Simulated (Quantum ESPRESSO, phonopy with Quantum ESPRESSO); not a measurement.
# BeS (F-43m): phonons against volume

Aim: how the vibrations of BeS shift with volume, and the expansion that follows.

Measurements to reproduce:
- heat capacity C_P per formula unit 34.2 J/mol/K and bulk modulus 105 GPa near room temperature (given in “High-Throughput Prediction of Finite-Temperature Properties using the Quasi-Harmonic Approximation”, 2016, arXiv:1603.06924)

Method: DFT LDA, scalar-relativistic, plane waves, GBRV ultrasoft pseudopotentials, in Quantum ESPRESSO 7.5.

This is a report of a sequence of runs, with most program output left out.

The database entry behind the starting cell differs from later determinations by our own check (0.1 to 0.3 % short, probably kX units), so it need not match the best structure at ambient conditions.

## Step 1: The structure

The structure is cubic, space group F-43m (No. 216). The conventional cell has a = 4.850 Å, b = 4.850 Å, c = 4.850 Å, α = 90.00°, β = 90.00°, γ = 90.00°. Nearest to Be lie 4 S at 2.10 Å. Nearest to S lie 4 Be at 2.10 Å. Farther neighbours and most contacts between anions are not listed.

## Step 2: Probe on a coarse mesh

Before spending time, one coarse run tells the gap and the pressure of the starting cell.

The input, probe.in:

```
 &control
    calculation='scf',
    prefix='x',
    outdir='./tmp',
    pseudo_dir='./pseudo',
    tprnfor=.true.,
    tstress=.true.,
    verbosity='high',
 /
 &system
    ibrav=0,
    nat=2,
    ntyp=2,
    ecutwfc=45.0,
    ecutrho=270.0,
    occupations='smearing',
    smearing='gaussian',
    degauss=0.01,
 /
 &electrons
    conv_thr=1.0d-07,
    mixing_beta=0.7,
    electron_maxstep=100,
 /
ATOMIC_SPECIES
 Be      9.0122  Be.upf
 S      32.0600  S.upf
CELL_PARAMETERS angstrom
     0.000000000    2.425000000    2.425000000
     2.425000000    0.000000000    2.425000000
     2.425000000    2.425000000    0.000000000
ATOMIC_POSITIONS crystal
 Be     0.000000000   0.000000000   0.000000000
 S      0.250000000   0.250000000   0.250000000
K_POINTS automatic
 6 6 6 0 0 0
```

Run with:

```console
OMP_NUM_THREADS=1 mpirun -n 8 pw.x -nk 8 -in probe.in > probe.out
```

It took 1.5 s on 8 MPI ranks of Arm Neoverse V1, shared host; 11 s of CPU time.

A gap read on the k-mesh alone can miss the band edges.

Numbers from this step:

```
volume per atom   : 14.26 Å³
pressure          : -3.153 GPa
gap on the k-mesh : 2.895 eV
```

The start is under -3.2 GPa at this level and looks like an insulator or semiconductor on this mesh.

## Step 3: Relaxation

The vibrations must be taken about the equilibrium of this functional, not about the starting cell, so the structure is relaxed.

The input, relax.in:

```
 &control
    calculation='vc-relax',
    prefix='x',
    outdir='./tmp',
    pseudo_dir='./pseudo',
    tprnfor=.true.,
    tstress=.true.,
    forc_conv_thr=2.0d-05,
    etot_conv_thr=1.0d-07,
    nstep=40,
 /
 &system
    ibrav=0,
    nat=2,
    ntyp=2,
    ecutwfc=45.0,
    ecutrho=270.0,
    occupations='fixed',
    nbnd=7,
 /
 &electrons
    conv_thr=1.0d-11,
    mixing_beta=0.7,
    electron_maxstep=100,
 /
 &ions
 /
 &cell
    press_conv_thr=0.1,
 /
ATOMIC_SPECIES
 Be      9.0122  Be.upf
 S      32.0600  S.upf
CELL_PARAMETERS angstrom
     0.000000000    2.425000000    2.425000000
     2.425000000    0.000000000    2.425000000
     2.425000000    2.425000000    0.000000000
ATOMIC_POSITIONS crystal
 Be     0.000000000   0.000000000   0.000000000
 S      0.250000000   0.250000000   0.250000000
K_POINTS automatic
 8 8 8 0 0 0
```

Run with:

```console
OMP_NUM_THREADS=1 mpirun -n 8 pw.x -nk 8 -in relax.in > relax.out
```

Elapsed: 6.2 s, on 8 MPI ranks; 49 s of CPU time.

Relaxation path:

| step | energy less that of the first step (eV) | largest force (eV/Å) | volume (Å³) |
| --- | --- | --- | --- |
| 1 | 0.0000 | 0.0000 | 28.52 |
| 2 | -0.0070 | 0.0000 | 28.06 |
| 3 | -0.0094 | 0.0000 | 27.57 |
| 4 | -0.0094 | 0.0000 | 27.59 |
| 5 | -0.0094 | 0.0000 | 27.59 |
| 6 | -0.0093 | 0.0000 | 27.59 |

| conventional cell, symmetrised | before | after | change |
| --- | --- | --- | --- |
| a (Å) | 4.850 | 4.797 | -1.1 % |
| b (Å) | 4.850 | 4.797 | -1.1 % |
| c (Å) | 4.850 | 4.797 | -1.1 % |
| volume (Å³/atom) | 14.26 | 13.80 | -3.3 % |

The relaxed structure:

```
CELL_PARAMETERS angstrom
0.00000 2.39837 2.39837
2.39837 0.00000 2.39837
2.39837 2.39837 0.00000
ATOMIC_POSITIONS crystal
Be 0.00000 0.00000 0.00000
S 0.25000 0.25000 0.25000
```

Numbers from this step:

```
volume per atom   : 13.80 Å³
pressure          : -0.01100 GPa
gap on the k-mesh : 2.824 eV
```

After the last step pw.x solved the final cell once more on a basis chosen for it, which moves the energy without moving the atoms.

## Step 4: Self-consistent run

A tight ground state at this cell gives the energy of this member; its pressure is the stress at this cutoff, which can carry an offset from the finite basis.

The input, scf.in:

```
 &control
    calculation='scf',
    prefix='x',
    outdir='./tmp',
    pseudo_dir='./pseudo',
    tprnfor=.true.,
    tstress=.true.,
 /
 &system
    ibrav=0,
    nat=2,
    ntyp=2,
    ecutwfc=45.0,
    ecutrho=270.0,
    occupations='fixed',
    nbnd=7,
 /
 &electrons
    conv_thr=1.0d-12,
    mixing_beta=0.7,
    electron_maxstep=100,
 /
ATOMIC_SPECIES
 Be      9.0122  Be.upf
 S      32.0600  S.upf
CELL_PARAMETERS angstrom
     0.000000000    2.398370032    2.398370032
     2.398370032    0.000000000    2.398370032
     2.398370032    2.398370032    0.000000000
ATOMIC_POSITIONS crystal
 Be     0.000000000   0.000000000   0.000000000
 S      0.250000000   0.250000000   0.250000000
K_POINTS automatic
 8 8 8 0 0 0
```

Run with:

```console
OMP_NUM_THREADS=1 mpirun -n 8 pw.x -nk 8 -in scf.in > scf.out
```

It took 2 s on 8 MPI ranks; 15 s of CPU time.

On a basis chosen for the relaxed cell the pressure is -0.011 GPa, small enough for phonons.

## Step 5: Born charges and dielectric tensor

In a polar crystal the Born charges and ε∞ give the long-range dipole term that a finite supercell misses. They are those of this k-mesh and were not tested on a denser one; where the gap is small they converge slowly, and the LO modes with them.

The input, ph.in:

```
phonons
 &inputph
    prefix='x',
    outdir='./tmp',
    fildyn='x.dyn',
    tr2_ph=1.0d-18,
    epsil=.true.,
 /
0.000000000 0.000000000 0.000000000
```

scf.in is that of step 4.

Run with:

```console
OMP_NUM_THREADS=1 mpirun -n 8 ph.x -nk 8 -in ph.in > ph.out
```

Run time: 22 s. Hardware: 8 MPI ranks.

Numbers from this step:

```
Γ frequencies : -7.38, -7.38, -7.38, 593.5, 593.5, 593.5 cm⁻¹ (negative: imaginary)
Γ symmetry    : T_2 G_15 P_4 I+R, T_2 G_15 P_4 I+R, T_2 G_15 P_4 I+R, T_2 G_15 P_4 I+R, T_2 G_15 P_4 I+R, T_2 G_15 P_4 I+R
```

ε∞:

```
5.47 0.00 0.00
0.00 5.47 0.00
0.00 0.00 5.47
```

Born charge (rows field, columns displacement), before the sum rule (e), principal values of the symmetric part by kind of site:

| atom | atoms with these values | low | middle | high | mean |
| --- | --- | --- | --- | --- | --- |
| Be1 | 1 | 1.55 | 1.55 | 1.55 | 1.55 |
| S2 | 1 | -1.55 | -1.55 | -1.55 | -1.55 |

In full for S2:

```
-1.55  0.00  0.00
 0.00 -1.55  0.00
 0.00  0.00 -1.55
```

The Born charges sum to zero within 0.0056 e; the rest is removed before use. Acoustic frequencies in this log differ from zero by the error of the sum rule, which ph.x does not impose.

## Step 6: Forces on a displaced cell

One atom (for the harmonic constants) or a pair of atoms (for the cubic ones) is moved by a few hundredths of an ångström; the forces on all atoms give a column of force constants. The threshold is tight because the forces are small.

System of this step: BeS. Symmetry: Cm, No. 8, monoclinic system. Conventional cell: a = 11.750 Å, b = 6.784 Å, c = 6.784 Å, α = 90.00°, β = 125.26°, γ = 90.00°. Nearest to Be lie 4 S at 2.08 to 2.09 Å. Be has 4 S at 2.06 to 2.08 Å nearest. Nearest to Be lie 4 S at 2.08 Å. Nearest to Be lie 4 S at 2.08 Å. Farther neighbours and most contacts between anions are not listed.

The input, disp-00002.in:

```
 &control
    calculation='scf',
    prefix='x',
    outdir='./tmp',
    pseudo_dir='./pseudo',
    tprnfor=.true.,
    disk_io='none',
 /
 &system
    ibrav=0,
    nat=16,
    ntyp=2,
    ecutwfc=45.0,
    ecutrho=270.0,
    occupations='fixed',
    nbnd=42,
 /
 &electrons
    conv_thr=1.0d-11,
    mixing_beta=0.7,
    electron_maxstep=100,
 /
ATOMIC_SPECIES
 Be      9.0122  Be.upf
 S      32.0600  S.upf
CELL_PARAMETERS angstrom
     0.000000000    4.796740064    4.796740064
     4.796740064    0.000000000    4.796740064
     4.796740064    4.796740064    0.000000000
ATOMIC_POSITIONS crystal
 Be     0.000000000   0.000000000   0.000000000
 Be     0.500000000   0.000000000   0.000000000
 Be     0.000000000   0.500000000   0.000000000
 Be     0.500000000   0.500000000   0.000000000
 Be     0.000000000   0.000000000   0.500000000
 Be     0.500000000   0.000000000   0.500000000
 Be     0.000000000   0.500000000   0.500000000
 Be     0.500000000   0.500000000   0.500000000
 S      0.127948281   0.125000000   0.125000000
 S      0.625000000   0.125000000   0.125000000
 S      0.125000000   0.625000000   0.125000000
 S      0.625000000   0.625000000   0.125000000
 S      0.125000000   0.125000000   0.625000000
 S      0.625000000   0.125000000   0.625000000
 S      0.125000000   0.625000000   0.625000000
 S      0.625000000   0.625000000   0.625000000
K_POINTS automatic
 3 3 3 0 0 0
```

Run with:

```console
OMP_NUM_THREADS=1 mpirun -n 4 pw.x -nk 4 -in disp-00002.in > disp-00002.out
```

Run time: 74 s. Hardware: 4 MPI ranks.

Numbers from this step:

```
gap on the k-mesh : 2.813 eV
```

Force by atom:

| atom | x (eV/Å) | y (eV/Å) | z (eV/Å) | size |
| --- | --- | --- | --- | --- |
| Be1 | 0.039 | 0.052 | 0.052 | 0.083 |
| Be2 | -0.045 | 0.056 | 0.056 | 0.091 |
| Be3 | 0.000 | 0.012 | 0.012 | 0.017 |
| Be4 | 0.000 | -0.001 | -0.001 | 0.001 |
| Be5 | 0.000 | 0.012 | 0.012 | 0.017 |
| Be6 | 0.000 | -0.001 | -0.001 | 0.001 |
| Be7 | 0.000 | 0.000 | 0.000 | 0.001 |
| Be8 | 0.000 | 0.000 | 0.000 | 0.001 |
| S9 | 0.006 | -0.175 | -0.175 | 0.248 |
| S10 | 0.000 | 0.029 | 0.029 | 0.041 |
| S11 | 0.015 | -0.004 | 0.014 | 0.021 |
| S12 | -0.015 | 0.013 | -0.004 | 0.021 |
| S13 | 0.015 | 0.014 | -0.004 | 0.021 |
| S14 | -0.015 | -0.004 | 0.013 | 0.021 |
| S15 | 0.000 | -0.002 | -0.002 | 0.002 |
| S16 | 0.000 | 0.000 | 0.000 | 0.000 |

At this level the gap is 2.81 eV on the k-mesh of the self-consistent run, which can miss the band edges.

## Step 7: A displaced supercell

disp-00001.in, as its differences from disp-00002.in of step 6:

```diff
@@ -30,3 +30,3 @@
 ATOMIC_POSITIONS crystal
- Be     0.000000000   0.000000000   0.000000000
+ Be     0.002948281   0.000000000   0.000000000
  Be     0.500000000   0.000000000   0.000000000
@@ -38,3 +38,3 @@
  Be     0.500000000   0.500000000   0.500000000
- S      0.127948281   0.125000000   0.125000000
+ S      0.125000000   0.125000000   0.125000000
  S      0.625000000   0.125000000   0.125000000
```

Run with:

```console
OMP_NUM_THREADS=1 mpirun -n 4 pw.x -nk 4 -in disp-00001.in > disp-00001.out
```

Run time: 83 s. Hardware: 4 MPI ranks; 5.5 min of CPU time.

## Step 8: Lattice dynamics at this volume, V/V0 1

This step: DFT LDA, scalar-relativistic, plane waves, GBRV ultrasoft pseudopotentials (phonopy with Quantum ESPRESSO 4.10.0 / 7.5).

Elapsed: 83 s, on 8 threads; 10 min of CPU time.

Numbers from this step:

* point group: -43m
* highest frequency: 681.1 cm⁻¹
* Debye temperature from the second moment: 850 K
* lowest frequency on the path: 0 cm⁻¹
* zero-point energy: 0.1552 eV/cell
* Γ frequencies: 0, 0, 0, 593.9, 593.9, 593.9 cm⁻¹ (negative: imaginary)

Phonopy, LO-TO term from ph.x's tensors. The phonon branches at the labelled points (cm⁻¹):

| point | branch 1 | branch 2 | branch 3 | branch 4 | branch 5 | branch 6 |
| --- | --- | --- | --- | --- | --- | --- |
| Γ | 0 | 0 | 0 | 594 | 594 | 681 |
| halfway | 154 | 154 | 264 | 570 | 570 | 679 |
| X | 229 | 229 | 377 | 542 | 542 | 675 |
| halfway | 225 | 250 | 370 | 545 | 548 | 665 |
| U | 212 | 288 | 353 | 554 | 564 | 639 |
| jump to K | 212 | 288 | 353 | 554 | 564 | 639 |
| halfway | 130 | 194 | 271 | 582 | 585 | 649 |
| Γ | 0 | 0 | 0 | 594 | 594 | 681 |
| halfway | 113 | 113 | 256 | 586 | 586 | 660 |
| L | 162 | 162 | 374 | 576 | 576 | 631 |
| halfway | 194 | 248 | 358 | 564 | 588 | 617 |
| W | 262 | 265 | 346 | 548 | 591 | 617 |
| halfway | 245 | 246 | 364 | 545 | 558 | 655 |
| X | 229 | 229 | 377 | 542 | 542 | 675 |

Harmonic. Thermo, by row:

| T (K) | F_vib (meV/atom) | S (J/mol-atom/K) | C_V (J/mol-atom/K) |
| --- | --- | --- | --- |
| 0 | 77.61 | 0 | 0 |
| 50 | 77.56 | 0.448 | 1.374 |
| 100 | 76.81 | 2.674 | 5.59 |
| 150 | 74.65 | 5.704 | 9.548 |
| 200 | 70.86 | 8.935 | 12.97 |
| 250 | 65.4 | 12.13 | 15.66 |
| 300 | 58.32 | 15.18 | 17.69 |
| 350 | 49.71 | 18.02 | 19.18 |
| 400 | 39.68 | 20.66 | 20.29 |
| 450 | 28.33 | 23.1 | 21.12 |
| 500 | 15.77 | 25.36 | 21.76 |
| 550 | 2.08 | 27.45 | 22.26 |
| 600 | -12.66 | 29.41 | 22.65 |
| 650 | -28.38 | 31.23 | 22.96 |
| 700 | -45.01 | 32.95 | 23.22 |
| 750 | -62.51 | 34.55 | 23.43 |
| 800 | -80.81 | 36.07 | 23.6 |
| 850 | -99.88 | 37.51 | 23.75 |
| 900 | -119.7 | 38.87 | 23.87 |
| 950 | -140.2 | 40.16 | 23.98 |
| 1000 | -161.3 | 41.4 | 24.07 |

The modes has structure finer than the step of the table below, so its rows give means over 25 cm⁻¹, whole bins alone (the curve runs from -10 to 712 cm⁻¹). Peaks (cm⁻¹: height): Be 579.9: 0.0496, 625.3: 0.0176; S 216.9: 0.0133, 348.5: 0.0228, 579.9: 0.0105.

Phonopy on the run's constants, 21x21x21 mesh, Gaussian sigma 5.2 cm⁻¹. The modes by wavenumber; means over each step; values in 1/cm⁻¹/cell:

| wavenumber (cm⁻¹) | Be | S |
| --- | --- | --- |
| 25 | 3.3e-5 | 1.2e-4 |
| 50 | 1.4e-4 | 5.0e-4 |
| 75 | 3.1e-4 | 0.00112 |
| 100 | 6.0e-4 | 0.00220 |
| 125 | 0.00103 | 0.00392 |
| 150 | 0.00187 | 0.00735 |
| 175 | 0.00291 | 0.0119 |
| 200 | 0.00300 | 0.0127 |
| 225 | 0.00272 | 0.0124 |
| 250 | 0.00172 | 0.00927 |
| 275 | 0.00137 | 0.00865 |
| 300 | 5.4e-4 | 0.00417 |
| 325 | 5.1e-4 | 0.00669 |
| 350 | 5.1e-4 | 0.0178 |
| 375 | 5.3e-5 | 0.00386 |
| 400 | 0 | 6.3e-6 |
| 425 | 0 | 0 |
| 450 | 0 | 0 |
| 475 | 0 | 0 |
| 500 | 0 | 0 |
| 525 | 3.0e-4 | 7.4e-5 |
| 550 | 0.0170 | 0.00405 |
| 575 | 0.0397 | 0.00850 |
| 600 | 0.0101 | 0.00168 |
| 625 | 0.0152 | 1.0e-3 |
| 650 | 0.0129 | 0.00105 |
| 675 | 0.00740 | 9.5e-4 |

No LO-TO term. The modes at Γ (shares of kinetic energy by element, %):

| mode | frequency (cm⁻¹) | symmetry | Be % | S % |
| --- | --- | --- | --- | --- |
| 1 | 0.0 | T2 | 22 | 78 |
| 2 | 0.0 | T2 | 22 | 78 |
| 3 | 0.0 | T2 | 22 | 78 |
| 4 | 593.9 | T2 | 78 | 22 |
| 5 | 593.9 | T2 | 78 | 22 |
| 6 | 593.9 | T2 | 78 | 22 |

Displacements in mode 5 (593.9 cm⁻¹), the largest set to 1:
```
Be1  0.00  1.00 -0.02
S2   0.00 -0.28  0.01
```

No mode is imaginary beyond numerical noise along the path.

The time given is that of the 2 pw.x runs on displaced cells behind this step.

## Step 9: Ground state at this cell, V/V0 1.015

This step: DFT LDA, scalar-relativistic, plane waves, GBRV ultrasoft pseudopotentials (Quantum ESPRESSO 7.5).

System of this step: BeS. Symmetry: F-43m, No. 216, cubic system. Conventional cell: a = 4.821 Å, b = 4.821 Å, c = 4.821 Å, α = 90.00°, β = 90.00°, γ = 90.00°. Be has 4 S at 2.09 Å nearest. Nearest to S lie 4 Be at 2.09 Å. Farther neighbours and most contacts between anions are not listed.

Changes to scf.in since step 5:

```diff
@@ -26,5 +26,5 @@
 CELL_PARAMETERS angstrom
-     0.000000000    2.398370032    2.398370032
-     2.398370032    0.000000000    2.398370032
-     2.398370032    2.398370032    0.000000000
+     0.000000000    2.410302418    2.410302418
+     2.410302418    0.000000000    2.410302418
+     2.410302418    2.410302418    0.000000000
 ATOMIC_POSITIONS crystal
```

Run with:

```console
OMP_NUM_THREADS=1 mpirun -n 8 pw.x -nk 8 -in scf.in > scf.out
```

Elapsed: 2.1 s, on 8 MPI ranks.

At this level the gap is 2.86 eV on the k-mesh of the self-consistent run, which can miss the band edges.

## Step 10: Zone-centre response

ph.in is that of step 5.

scf.in is that of step 9.

Run with:

```console
OMP_NUM_THREADS=1 mpirun -n 8 ph.x -nk 8 -in ph.in > ph.out
```

Elapsed: 22 s, on 8 MPI ranks.

The Born charges sum to zero within 0.0060 e; the rest is removed before use. Acoustic frequencies in this log differ from zero by the error of the sum rule, which ph.x does not impose.

## Step 11: A displaced supercell

System of this step: BeS. It takes space group Cm (No. 8, monoclinic). The conventional cell has a = 11.808 Å, b = 6.817 Å, c = 6.817 Å, α = 90.00°, β = 125.26°, γ = 90.00°. Nearest to Be lie 4 S at 2.07 to 2.10 Å. Nearest to Be lie 4 S at 2.09 Å. Be has 4 S at 2.09 Å nearest. Nearest to Be lie 4 S at 2.09 Å. Farther neighbours and most contacts between anions are not listed.

Changes to disp-00001.in since step 7:

```diff
@@ -26,7 +26,7 @@
 CELL_PARAMETERS angstrom
-     0.000000000    4.796740064    4.796740064
-     4.796740064    0.000000000    4.796740064
-     4.796740064    4.796740064    0.000000000
+     0.000000000    4.820604835    4.820604835
+     4.820604835    0.000000000    4.820604835
+     4.820604835    4.820604835    0.000000000
 ATOMIC_POSITIONS crystal
- Be     0.002948281   0.000000000   0.000000000
+ Be     0.002933685   0.000000000   0.000000000
  Be     0.500000000   0.000000000   0.000000000
```

Run with:

```console
OMP_NUM_THREADS=1 mpirun -n 4 pw.x -nk 4 -in disp-00001.in > disp-00001.out
```

Wall time 81 s (4 MPI ranks); 5.4 min of CPU time.

## Step 12: Phonons, V/V0 1.015

This step: DFT LDA, scalar-relativistic, plane waves, GBRV ultrasoft pseudopotentials (phonopy with Quantum ESPRESSO 4.10.0 / 7.5).

Wall time 81 s (8 threads); 9.9 min of CPU time.

No mode is imaginary beyond numerical noise along the path. The highest zone-centre mode (no LO–TO term) moved by -2.1 % for a volume change of +1.5 %.

The time given is that of the 2 pw.x runs on displaced cells behind this step.

## Step 13: Self-consistent run, V/V0 0.985

This step: DFT LDA, scalar-relativistic, plane waves, GBRV ultrasoft pseudopotentials (Quantum ESPRESSO 7.5).

System of this step: BeS. The structure is cubic, space group F-43m (No. 216). The conventional cell has a = 4.773 Å, b = 4.773 Å, c = 4.773 Å, α = 90.00°, β = 90.00°, γ = 90.00°. Be has 4 S at 2.07 Å nearest. Nearest to S lie 4 Be at 2.07 Å. Farther neighbours and most contacts between anions are not listed.

Changes to scf.in since step 10:

```diff
@@ -26,5 +26,5 @@
 CELL_PARAMETERS angstrom
-     0.000000000    2.410302418    2.410302418
-     2.410302418    0.000000000    2.410302418
-     2.410302418    2.410302418    0.000000000
+     0.000000000    2.386317718    2.386317718
+     2.386317718    0.000000000    2.386317718
+     2.386317718    2.386317718    0.000000000
 ATOMIC_POSITIONS crystal
```

Run with:

```console
OMP_NUM_THREADS=1 mpirun -n 8 pw.x -nk 8 -in scf.in > scf.out
```

Wall time 2.1 s (8 MPI ranks); 16 s of CPU time.

The run ends at a pressure of 1.58 GPa.

## Step 14: Zone-centre response

ph.in is that of step 10.

scf.in is that of step 13.

Run with:

```console
OMP_NUM_THREADS=1 mpirun -n 8 ph.x -nk 8 -in ph.in > ph.out
```

Wall time 21 s (8 MPI ranks); 2.8 min of CPU time.

The Born charges sum to zero within 0.0052 e; the rest is removed before use. Acoustic frequencies in this log differ from zero by the error of the sum rule, which ph.x does not impose.

## Step 15: A displaced supercell

System of this step: BeS. The structure is monoclinic, space group Cm (No. 8). Conventional cell: a = 11.691 Å, b = 6.750 Å, c = 6.750 Å, α = 90.00°, β = 125.26°, γ = 90.00°. Nearest to Be lie 4 S at 2.05 to 2.08 Å. Nearest to Be lie 4 S at 2.07 Å. Nearest to Be lie 4 S at 2.07 Å. Farther neighbours and most contacts between anions are not listed.

Changes to disp-00001.in since step 11:

```diff
@@ -26,7 +26,7 @@
 CELL_PARAMETERS angstrom
-     0.000000000    4.820604835    4.820604835
-     4.820604835    0.000000000    4.820604835
-     4.820604835    4.820604835    0.000000000
+     0.000000000    4.772635436    4.772635436
+     4.772635436    0.000000000    4.772635436
+     4.772635436    4.772635436    0.000000000
 ATOMIC_POSITIONS crystal
- Be     0.002933685   0.000000000   0.000000000
+ Be     0.002963171   0.000000000   0.000000000
  Be     0.500000000   0.000000000   0.000000000
```

Run with:

```console
OMP_NUM_THREADS=1 mpirun -n 4 pw.x -nk 4 -in disp-00001.in > disp-00001.out
```

The job ended after 75 s (4 MPI ranks).

## Step 16: Phonons, V/V0 0.985

This step: DFT LDA, scalar-relativistic, plane waves, GBRV ultrasoft pseudopotentials (phonopy with Quantum ESPRESSO 4.10.0 / 7.5).

It took 75 s on 8 threads.

No mode is imaginary beyond numerical noise along the path. The highest zone-centre mode (no LO–TO term) moved by +2.2 % for a volume change of -1.5 %.

The time given is that of the 2 pw.x runs on displaced cells behind this step.

[end of part 1 of 2]

[Logs are printed without paths, hosts, clocks, repeated set-up lines and the standing remarks that a program may print on its own settings, such as how far it seeks lower states.]

[Hosts, paths, dates, database ids (printed as entryN), source tags and the programs' standing remarks are cut or masked in the printed files.]

[A step with changed settings may run another functional than the one named; its input shows which.]

[Of the runs on displaced cells, only some may be shown.]
